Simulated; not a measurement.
# Charge state 0 of V_Sn in SnO2 (P4_2/mnm)

Aim: the structure, spin and electronic states of V_Sn in SnO2 (P4_2/mnm) with charge 0. The model is a cell of 72 host atoms with 1 Sn taken out.

Method: plane-wave PAW DFT, PBEsol; relaxation and single points of a defect supercell.

### Step 1. Set-up

The cell holds 71 atoms: 23 Sn and 48 O. Cell: a = 9.537 Å, b = 9.538 Å, c = 9.634 Å, α = 90.0°, β = 90.0°, γ = 90.0°. It derives from SnO2 (space group P4_2/mnm). Nearest the centre at fractional (0.500, 0.500, 0.667): O18 at 2.07 Å, O68 at 2.07 Å, O47 at 2.07 Å, O28 at 2.07 Å, O53 at 2.07 Å, O34 at 2.07 Å, Sn62 at 3.21 Å, Sn56 at 3.21 Å.

Screening for the image-charge correction: ε∞ = (4.60, 4.60, 4.91), ε0 = (13.48, 13.48, 10.41), from a response run on this crystal (DFPT, PBEsol) at that run's own cell.

The cell's shortest repeat is 9.5 Å.

The total moment is held at 2 μB.

### Step 2. Relaxing the atoms, PBEsol

Random displacements of about 0.05 Å break the site symmetry at the start, so that the relaxation can reach a distorted minimum if there is one. Forces are taken at one point at (¼, ¼, ¼). The moment is locked at 2 μB to get this spin state; other moments, where tried, are runs of their own.

The input, q0_M2.relax/input.yaml:

```yaml
crystal:
  lattice:
    - [9.53658641, 0.0, 0.0]
    - [0.0, 9.53787139, 0.0]
    - [0.0, 0.0, 9.63413874]
  atoms:
    - { symbol: Sn, position: [0.25, 0.25, 0.16666667] }
    - { symbol: Sn, position: [0.0, 0.0, 0.0] }
    - { symbol: O, position: [0.1531256, 0.15317046, 0.0] }
    - { symbol: O, position: [0.4031256, 0.09682954, 0.16666667] }
    - { symbol: O, position: [0.0968744, 0.40317046, 0.16666667] }
    - { symbol: O, position: [0.3468744, 0.34682954, 0.0] }
    - { symbol: Sn, position: [0.25, 0.25, 0.5] }
    - { symbol: Sn, position: [0.0, 0.0, 0.33333333] }
    - { symbol: O, position: [0.1531256, 0.15317046, 0.33333333] }
    - { symbol: O, position: [0.4031256, 0.09682954, 0.5] }
    - { symbol: O, position: [0.0968744, 0.40317046, 0.5] }
    - { symbol: O, position: [0.3468744, 0.34682954, 0.33333333] }
    - { symbol: Sn, position: [0.25, 0.25, 0.83333333] }
    - { symbol: Sn, position: [0.0, 0.0, 0.66666667] }
    - { symbol: O, position: [0.1531256, 0.15317046, 0.66666667] }
    - { symbol: O, position: [0.4031256, 0.09682954, 0.83333333] }
    - { symbol: O, position: [0.0968744, 0.40317046, 0.83333333] }
    - { symbol: O, position: [0.3468744, 0.34682954, 0.66666667] }
    - { symbol: Sn, position: [0.25, 0.75, 0.16666667] }
    - { symbol: Sn, position: [0.0, 0.5, 0.0] }
    - { symbol: O, position: [0.1531256, 0.65317046, 0.0] }
    - { symbol: O, position: [0.4031256, 0.59682954, 0.16666667] }
    - { symbol: O, position: [0.0968744, 0.90317046, 0.16666667] }
    - { symbol: O, position: [0.3468744, 0.84682954, 0.0] }
    - { symbol: Sn, position: [0.25, 0.75, 0.5] }
    - { symbol: Sn, position: [0.0, 0.5, 0.33333333] }
    - { symbol: O, position: [0.1531256, 0.65317046, 0.33333333] }
    - { symbol: O, position: [0.4031256, 0.59682954, 0.5] }
    - { symbol: O, position: [0.0968744, 0.90317046, 0.5] }
    - { symbol: O, position: [0.3468744, 0.84682954, 0.33333333] }
    - { symbol: Sn, position: [0.25, 0.75, 0.83333333] }
    - { symbol: Sn, position: [0.0, 0.5, 0.66666667] }
    - { symbol: O, position: [0.1531256, 0.65317046, 0.66666667] }
    - { symbol: O, position: [0.4031256, 0.59682954, 0.83333333] }
    - { symbol: O, position: [0.0968744, 0.90317046, 0.83333333] }
    - { symbol: O, position: [0.3468744, 0.84682954, 0.66666667] }
    - { symbol: Sn, position: [0.75, 0.25, 0.16666667] }
    - { symbol: Sn, position: [0.5, 0.0, 0.0] }
    - { symbol: O, position: [0.6531256, 0.15317046, 0.0] }
    - { symbol: O, position: [0.9031256, 0.09682954, 0.16666667] }
    - { symbol: O, position: [0.5968744, 0.40317046, 0.16666667] }
    - { symbol: O, position: [0.8468744, 0.34682954, 0.0] }
    - { symbol: Sn, position: [0.75, 0.25, 0.5] }
    - { symbol: Sn, position: [0.5, 0.0, 0.33333333] }
    - { symbol: O, position: [0.6531256, 0.15317046, 0.33333333] }
    - { symbol: O, position: [0.9031256, 0.09682954, 0.5] }
    - { symbol: O, position: [0.5968744, 0.40317046, 0.5] }
    - { symbol: O, position: [0.8468744, 0.34682954, 0.33333333] }
    - { symbol: Sn, position: [0.75, 0.25, 0.83333333] }
    - { symbol: Sn, position: [0.5, 0.0, 0.66666667] }
    - { symbol: O, position: [0.6531256, 0.15317046, 0.66666667] }
    - { symbol: O, position: [0.9031256, 0.09682954, 0.83333333] }
    - { symbol: O, position: [0.5968744, 0.40317046, 0.83333333] }
    - { symbol: O, position: [0.8468744, 0.34682954, 0.66666667] }
    - { symbol: Sn, position: [0.75, 0.75, 0.16666667] }
    - { symbol: Sn, position: [0.5, 0.5, 0.0] }
    - { symbol: O, position: [0.6531256, 0.65317046, 0.0] }
    - { symbol: O, position: [0.9031256, 0.59682954, 0.16666667] }
    - { symbol: O, position: [0.5968744, 0.90317046, 0.16666667] }
    - { symbol: O, position: [0.8468744, 0.84682954, 0.0] }
    - { symbol: Sn, position: [0.75, 0.75, 0.5] }
    - { symbol: Sn, position: [0.5, 0.5, 0.33333333] }
    - { symbol: O, position: [0.6531256, 0.65317046, 0.33333333] }
    - { symbol: O, position: [0.9031256, 0.59682954, 0.5] }
    - { symbol: O, position: [0.5968744, 0.90317046, 0.5] }
    - { symbol: O, position: [0.8468744, 0.84682954, 0.33333333] }
    - { symbol: Sn, position: [0.75, 0.75, 0.83333333] }
    - { symbol: O, position: [0.6531256, 0.65317046, 0.66666667] }
    - { symbol: O, position: [0.9031256, 0.59682954, 0.83333333] }
    - { symbol: O, position: [0.5968744, 0.90317046, 0.83333333] }
    - { symbol: O, position: [0.8468744, 0.84682954, 0.66666667] }
  host:
    repeats: [2, 2, 3]
    atoms:
      - { symbol: Sn, position: [0.5, 0.5, 0.5] }
      - { symbol: Sn, position: [0.0, 0.0, 0.0] }
      - { symbol: O, position: [0.3062512, 0.30634092, 0.0] }
      - { symbol: O, position: [0.8062512, 0.19365908, 0.5] }
      - { symbol: O, position: [0.1937488, 0.80634092, 0.5] }
      - { symbol: O, position: [0.6937488, 0.69365908, 0.0] }
basis:
  ecutwfc: 420
  xc_grid: 2
hamiltonian:
  xc: pbesol
  pseudopotentials: { kind: paw, paw: { folder: soft_1 }, xc_functional: pbe }
kpoints:
  mp_grid: { grid: [1, 1, 1], shift: [0.25, 0.25, 0.25] }
magnetization:
  spin_polarized: true
  initial_magnetization: 2
  spin_locking: { lock_magnetization: hard }
scf:
  occupations: { method: fixed }
  max_iter: 80
output:
  forces: true
  charged_corrections:
    epsilon: [4.6, 4.6, 4.91]
    static_epsilon: [13.48, 13.48, 10.41]
    defect_position: [0.5, 0.5, 0.666667]
relax:
  f_tol: 0.02
  max_steps: 80
  random_displacement: { amplitude: 0.05, seed: 5456 }
checkpoint:
  write: "../q0_M2.relax.run"
  compress: false
  write_wavefunctions: true
  write_every: 100000
```

On the command line:

```bash
> dft run input.yaml --threads 4 --pin off --max-ram 15073MiB --backend cpu --events-out ev --progress --plain --runs-dir out
```

Numbers of over 12 decimals in the logs are rounded to 6 here.

Log:

```text
[... repeated set-up lines and file paths are left out, and long positions are rounded to six places ...]
Engine: dft, aarch64-unknown-linux-gnu
Pseudopotentials: kind: paw
Pseudopotential: Sn, paw, valence charge 14, recommended cutoff 420 eV (normal), soft_1/Sn.paw
Pseudopotential: O, paw, valence charge 6, recommended cutoff 420 eV (normal), soft_1/O.paw
Functional definition: PBEsol
  exchange = pbesol_x
  correlation = pbesol_c
Crystal: 71 atoms, lattice volume = 876.309 Å³
Basis set: ecut = 420 eV, 17113 PW (Γ), exchange–correlation on 128×128×144 points (8 copies of the dense FFT grid, shifted against one another)
Bands: 377, of which v1, the nominal top of the filled ones, is band 305 counted from 1 (304 counted from 0)
Symmetry: 1 space group operations
k-points: 1
Non-local potential: Sn, projectors of the file, l = 0: 2, l = 1: 2, l = 2: 2, l = 3: 1
Non-local potential: O, projectors of the file, l = 0: 2, l = 1: 2, l = 2: 1
PAW form: soft (Blöchl's): semilocal exchange-correlation on the pseudo side does not see the compensation charge
PAW frozen core: Sn, regenerated for the run's functional, and the local potential with it (the file was generated under x = pbe(κ = 0.804, μ = 0.219515), c = pbe(β = 0.066725))
PAW frozen core: O, regenerated for the run's functional, and the local potential with it (the file was generated under x = pbe(κ = 0.804, μ = 0.219515), c = pbe(β = 0.066725))
PAW one-centre angular grid: Sn, 590 points (default); XC on 64 Gauss nodes
PAW one-centre angular grid: O, 110 points (default); XC on 64 Gauss nodes
Initial density: superposition of atomic densities (chi_scale 0.1, normalization cell, long waves kept (reshape's long-wave potential 0.48 eV rms))
Starting moments: Σ|m| = 2 μB on 71 of 71 sites
Initial wavefunctions: pseudopotential atomic-orbital guess
Functional: x = pbesol(κ = 0.804, μ = 0.123457), c = pbesol(β = 0.046)
SCF iter   1: F=—  HF=-163763.042597 eV  |F-HF|=—  |Δ(HF+E_count)|=         —  Δρ=4.35e-2 (↑3.59e-2 ↓4.35e-2)  dr2=5.25e1  dr2_m=6.68e-1  M=2.000 μB ∫|m|=2.105 μB  β_m=0.30  ethr=3.10e-3  ⟨swp⟩=4.0  Hψ=2428  notcnv=0  defer=138
preconditioner: auto → Resta (q_TF=auto, 2.568 Å⁻¹)  ε∞=3.5  [insulator: Δε(μ)=0.052 eV  Ē_g=19.504 eV  n_scr=250 (ndim 8)  ℏωp=31.0 eV  f_vac=0.004  ε∞_Penn≈3.5]
spin=Collinear: Resta preconditioning applied to the charge; magnetization (m = ρ↑ − ρ↓) channel mixes plain (no charge-response kernel on spin).
SCF iter   2: F=—  HF=-163758.023381 eV  |F-HF|=—  |Δ(HF+E_count)|=    5.02e0  Δρ=4.00e-2 (↑3.01e-2 ↓4.00e-2)  dr2=4.83e1  dr2_m=8.59e-1  M=2.000 μB ∫|m|=2.115 μB  β_m=0.34  ethr=3.10e-3  ⟨swp⟩=2.0  Hψ=945  notcnv=0  defer=139
SCF iter   3: F=—  HF=-163759.709221 eV  |F-HF|=—  |Δ(HF+E_count)|=    1.69e0  Δρ=4.04e-2 (↑2.62e-2 ↓4.04e-2)  dr2=4.59e1  dr2_m=9.33e-1  M=2.000 μB ∫|m|=2.163 μB  β_m=0.29  ethr=3.10e-3  ⟨swp⟩=3.0  Hψ=1207  notcnv=0  defer=138
SCF iter   4: F=—  HF=-163758.077659 eV  |F-HF|=—  |Δ(HF+E_count)|=    1.63e0  Δρ=4.05e-2 (↑2.36e-2 ↓4.05e-2)  dr2=4.79e1  dr2_m=1.09e0  M=2.000 μB ∫|m|=2.193 μB  β_m=0.24  ethr=3.10e-3  ⟨swp⟩=2.0  Hψ=864  notcnv=0  defer=139
SCF iter   5: F=—  HF=-163755.727703 eV  |F-HF|=—  |Δ(HF+E_count)|=    2.35e0  Δρ=2.70e-2 (↑1.58e-2 ↓2.70e-2)  dr2=2.03e1  dr2_m=5.93e-1  M=2.000 μB ∫|m|=2.381 μB  β_m=0.28  ethr=3.10e-3  ⟨swp⟩=2.0  Hψ=829  notcnv=0  defer=139
SCF iter   6: F=—  HF=-163755.561933 eV  |F-HF|=—  |Δ(HF+E_count)|=   1.66e-1  Δρ=3.20e-2 (↑2.01e-2 ↓3.20e-2)  dr2=3.61e1  dr2_m=6.54e-1  M=2.000 μB ∫|m|=2.197 μB  β_m=0.18  ethr=3.10e-3  ⟨swp⟩=2.0  Hψ=737  notcnv=0  defer=139
SCF iter   7: F=—  HF=-163755.225449 eV  |F-HF|=—  |Δ(HF+E_count)|=   3.36e-1  Δρ=3.17e-2 (↑2.03e-2 ↓3.17e-2)  dr2=3.51e1  dr2_m=5.76e-1  M=2.000 μB ∫|m|=2.190 μB  β_m=0.17  ethr=3.10e-3  ⟨swp⟩=3.0  Hψ=1013  notcnv=0  defer=139
SCF iter   8: F=—  HF=-163754.454562 eV  |F-HF|=—  |Δ(HF+E_count)|=   7.71e-1  Δρ=2.07e-2 (↑1.33e-2 ↓2.07e-2)  dr2=1.46e1  dr2_m=3.37e-1  M=2.000 μB ∫|m|=2.279 μB  β_m=0.58  ethr=3.10e-3  ⟨swp⟩=2.0  Hψ=631  notcnv=0  defer=138
SCF iter   9: F=—  HF=-163755.074863 eV  |F-HF|=—  |Δ(HF+E_count)|=   6.20e-1  Δρ=2.83e-2 (↑2.00e-2 ↓2.83e-2)  dr2=3.02e1  dr2_m=4.56e-1  M=2.000 μB ∫|m|=2.268 μB  β_m=0.38  ethr=2.40e-3  ⟨swp⟩=2.0  Hψ=730  notcnv=0  defer=138
SCF iter  10: F=—  HF=-163754.194753 eV  |F-HF|=—  |Δ(HF+E_count)|=   8.80e-1  Δρ=1.10e-2 (↑5.13e-3 ↓1.10e-2)  dr2=3.02e0  dr2_m=2.10e-1  M=2.000 μB ∫|m|=2.597 μB  β_m=0.37  ethr=2.40e-3  ⟨swp⟩=2.0  Hψ=724  notcnv=0  defer=137
SCF iter  11: F=—  HF=-163754.127962 eV  |F-HF|=—  |Δ(HF+E_count)|=   6.68e-2  Δρ=1.01e-2 (↑3.02e-3 ↓1.01e-2)  dr2=1.58e0  dr2_m=2.16e-1  M=2.000 μB ∫|m|=2.786 μB  β_m=0.21  ethr=4.96e-4  ⟨swp⟩=2.0  Hψ=723  notcnv=0  defer=137
SCF iter  12: F=—  HF=-163754.155814 eV  |F-HF|=—  |Δ(HF+E_count)|=   2.79e-2  Δρ=8.15e-3 (↑8.15e-3 ↓7.49e-3)  dr2=2.26e0  dr2_m=1.65e-1  M=2.000 μB ∫|m|=2.804 μB  β_m=0.25  ethr=2.60e-4  ⟨swp⟩=2.0  Hψ=629  notcnv=0  defer=140
SCF iter  13: F=—  HF=-163754.145536 eV  |F-HF|=—  |Δ(HF+E_count)|=   1.03e-2  Δρ=5.73e-3 (↑4.83e-3 ↓5.73e-3)  dr2=3.10e-1  dr2_m=1.57e-1  M=2.000 μB ∫|m|=3.098 μB  β_m=0.35  ethr=2.60e-4  ⟨swp⟩=2.0  Hψ=626  notcnv=0  defer=139
[...]
relax step   5: F+E_penalty+E_count = -163755.87862365 eV  Δ(F+E_penalty+E_count) = +1.833e-1 eV  max|allowed force component| = 4.991e-1 eV/Å  Δτ_max = 0.1601 Å  (18 SCF iters, dr2 threshold 1.81e-5 eV, rejected (line search))
relax step   6: F+E_penalty+E_count = -163756.10903297 eV  Δ(F+E_penalty+E_count) = -4.709e-2 eV  max|allowed force component| = 4.679e-2 eV/Å  Δτ_max = 0.0800 Å  (26 SCF iters, accepted)
relax step   7: F+E_penalty+E_count = -163756.10607506 eV  Δ(F+E_penalty+E_count) = +2.958e-3 eV  max|allowed force component| = 1.224e-1 eV/Å  Δτ_max = 0.0628 Å  (25 SCF iters, rejected (line search))
relax step   8: F+E_penalty+E_count = -163756.11298802 eV  Δ(F+E_penalty+E_count) = -3.955e-3 eV  max|allowed force component| = 3.919e-2 eV/Å  Δτ_max = 0.0305 Å  (21 SCF iters, accepted)
relax step   9: F+E_penalty+E_count = -163756.11385310 eV  Δ(F+E_penalty+E_count) = -8.651e-4 eV  max|allowed force component| = 4.928e-2 eV/Å  Δτ_max = 0.0160 Å  (21 SCF iters, accepted)
relax step  10: F+E_penalty+E_count = -163756.11537877 eV  Δ(F+E_penalty+E_count) = -1.526e-3 eV  max|allowed force component| = 5.258e-2 eV/Å  Δτ_max = 0.0451 Å  (19 SCF iters, dr2 threshold 1.70e-6 eV, accepted)
relax step  11: F+E_penalty+E_count = -163756.11055140 eV  Δ(F+E_penalty+E_count) = +4.827e-3 eV  max|allowed force component| = 1.209e-1 eV/Å  Δτ_max = 0.1125 Å  (20 SCF iters, dr2 threshold 2.76e-6 eV, rejected (line search))
relax step  12: F+E_penalty+E_count = -163756.11764474 eV  Δ(F+E_penalty+E_count) = -2.266e-3 eV  max|allowed force component| = 1.462e-2 eV/Å  Δτ_max = 0.0315 Å  (27 SCF iters, accepted)
[...]
relax step  13: F+E_penalty+E_count = -163756.11782718 eV  Δ(F+E_penalty+E_count) = -1.824e-4 eV  max|allowed force component| = 1.497e-2 eV/Å  Δτ_max = 0.0358 Å  (23 SCF iters, accepted)
NSCF: frozen V_eff on 1 k-points
the band table was solved once a step of the walk had ended and its energy, with any forces and stress, was formed, with the checks that follow a solve (3290 applications of the Hamiltonian). They found nothing against the state; [...]
SCF converged after 23 iterations
Stability checked in part: among states of this total moment the steps that led to this state did not find it unstable. No probe was made; neither looks for a lower state of another moment (fixed_total_moment; see scf.lower_state_search)
Magnetization: 2.0000 μB (306.0000 up, 304.0000 down)
Absolute magnetization: 3.7957 μB (∫|ρ↑−ρ↓|, with the PAW one-centre terms)
Spin contamination: 0.9407 ħ² per cell (⟨S²⟩ above its minimum at these occupations)
Per-site moments (μB) at R_I (Å): [(-0.000172951, 0.851769), (-9.725606218884403e-5, 0.850900), (0.00178536, 0.852089), [... 68 left out ...]
Free energy (F): -163756.117827 eV
Harris-Foulkes:  -163756.117827 eV  (|F-HF|=2.21e-9)
Internal energy: -163756.117827 eV  (E = F + TS)
E sigma→0 (E₀):  -163756.117827 eV
Fermi energy:    8.385523 (↑ 8.320189, ↓ 8.385523) eV
--- Per-component energies (eV) ---
  E_band       = -1816.896765
  E_kinetic    = 11991.218091
  E_local      = -39180.939375  (includes V_loc(G=0)·N_el)
  E_nonlocal   = 5926.321331
  E_hartree    = 17637.967483
  E_xc         = -6229.791565
  E_vxc        = -6171.763892  (∫ρ·V_xc dr)
  E_paw        = -106444.808505  (= ΣΔE_a)
  E_vpaw       = -9657.714730  (= ΣTr[D̂ρ^β])
  E_aug_tail   = 0.046136  (compensation charges beyond the density's cutoff)
  E_ewald      = -47464.376553
  E_core_change = 8.245129  (= ΣΔE_core)
  E_smearing   = -0.000000  (= −TS)
  E_closure    = 0.000000  (closes the sum)
  Σ components = -163756.117827   (vs F -163756.117827, Δ=0.00e0)
--- Forces (eV/Å), atoms counted from 1 ---
  atom   1  Sn    -0.00650394    -0.00074058     0.00279943
  atom   2  Sn     0.00057958     0.00074171     0.00427545
  [... 15 atoms left out ...]
  atom  18  O     -0.01274279     0.00737335     0.00517188
  [... 9 atoms left out ...]
  atom  28  O      0.00209643     0.01156164    -0.00140155
  [... 5 atoms left out ...]
  atom  34  O     -0.00774534    -0.00288544    -0.00657828
  [... 1 atom left out ...]
  atom  36  O     -0.00003652    -0.00275050     0.00106677
  [... 10 atoms left out ...]
  atom  47  O      0.00374176    -0.01089123     0.00068227
  [... 3 atoms left out ...]
  atom  51  O      0.00199005    -0.00014350     0.00379466
  [... 1 atom left out ...]
  atom  53  O      0.00487211     0.00379171     0.00244495
  [... 2 atoms left out ...]
  atom  56  Sn     0.00203899    -0.00075850     0.00945060
  [... 5 atoms left out ...]
  atom  62  Sn     0.01211868    -0.01437881     0.00659020
  [... 5 atoms left out ...]
  atom  68  O      0.00635038     0.00251821    -0.00221617
  [... 3 atoms left out ...]
  max |Σ_I F_I| component: 2.51e-5 eV/Å
--- Band table (eV) ---
  k-point 0 ↑: bands = ["-12.3604", "-12.3491", "-12.2794", "-12.2678", [... 369 left out ...] "19.3731", "19.4301", "19.4700", "19.5328"]
  k-point 0 ↓: bands = ["-12.3601", "-12.3434", "-12.2674", "-12.2593", [... 369 left out ...] "19.3898", "19.4517", "19.4812", "19.5426"]
--- Relaxed structure (13 steps of the walk, 10 accepted, 0 SCFs on fresh bases) ---
  F+E_penalty+E_count = -163756.11782718 eV   max|allowed force component| = 1.497e-2 eV/Å
  atoms:
    - { symbol: Sn, position: [0.249442, 0.249320, 0.166235] }
    - { symbol: Sn, position: [0.000143, 0.000524, 6.337557527812926e-5] }
    [... 15 atoms left out ...]
    - { symbol: O, position: [0.353877, 0.339911, 0.664317] }
    [... 9 atoms left out ...]
    - { symbol: O, position: [0.399477, 0.595801, 0.495222] }
    [... 5 atoms left out ...]
    - { symbol: O, position: [0.404039, 0.603218, 0.840625] }
    [... 1 atom left out ...]
    - { symbol: O, position: [0.342376, 0.848770, 0.666408] }
    [... 10 atoms left out ...]
    - { symbol: O, position: [0.623360, 0.413161, 0.481855] }
    [... 3 atoms left out ...]
    - { symbol: O, position: [0.650329, 0.152221, 0.666769] }
    [... 1 atom left out ...]
    - { symbol: O, position: [0.611568, 0.407229, 0.844477] }
    [... 2 atoms left out ...]
    - { symbol: Sn, position: [0.498972, 0.501136, -0.003487] }
    [... 5 atoms left out ...]
    - { symbol: Sn, position: [0.496858, 0.501818, 0.334699] }
    [... 5 atoms left out ...]
    - { symbol: O, position: [0.653438, 0.651861, 0.668177] }
    [... 3 atoms left out ...]
```

Elapsed: 13 min, on 4 threads of Arm Neoverse V2, shared host; peak memory 3.6 GiB; 53 min of CPU time.

Relaxation path:

```csv
step,energy less that of the first step (eV),largest force component (eV/Å)
1,0.0000,2.6155
2,-1.5150,0.8556
3,-1.5773,0.4737
4,-1.7554,0.2525
5,-1.5721,0.4991
6,-1.8025,0.0468
7,-1.7996,0.1224
8,-1.8065,0.0392
9,-1.8074,0.0493
10,-1.8089,0.0526
11,-1.8041,0.1209
12,-1.8112,0.0146
13,-1.8113,0.0150
```

Relaxation steps 5, 7, 11 were tried and not accepted.

The atoms that moved most (Å, from the sites as typed, ahead of the random displacement, the mean shift of all atoms taken out):

```csv
atom,dx,dy,dz,length
O47,0.254,0.100,-0.175,0.324
O53,0.142,0.044,0.108,0.183
O34,0.010,0.066,0.070,0.097
O18,0.068,-0.061,-0.022,0.094
O54,0.052,-0.068,0.005,0.086
Sn43,0.013,-0.054,0.020,0.059
O28,-0.033,-0.005,-0.046,0.057
O27,-0.046,0.024,-0.013,0.053
```

The largest force component ends at 0.0150 eV/Å, within the tolerance of 0.02 eV/Å. The energy fell by 1.81 eV, counted from the randomly displaced start.

The atoms nearest to the centre after the run:

```csv
atom,distance (Å)
O68,2.059
O18,2.067
O28,2.117
O34,2.148
O53,2.202
O47,2.289
Sn56,3.178
Sn62,3.198
```

(Continued in part 2 of 2.)

[Logs are printed without paths, hosts, clocks, repeated set-up lines and the standing remarks that a program may print on its own settings, such as how far it seeks lower states.]

[Hosts, paths, dates, database ids (printed as entryN), source tags and the programs' standing remarks are cut or masked in the printed files.]

[A defect's name tells the site on which it was built; relaxed atoms can leave that site.]

[For some hosts the program warned that the k-mesh of the response run may be too coarse for force constants and the static dielectric constant; such warnings are not shown here.]
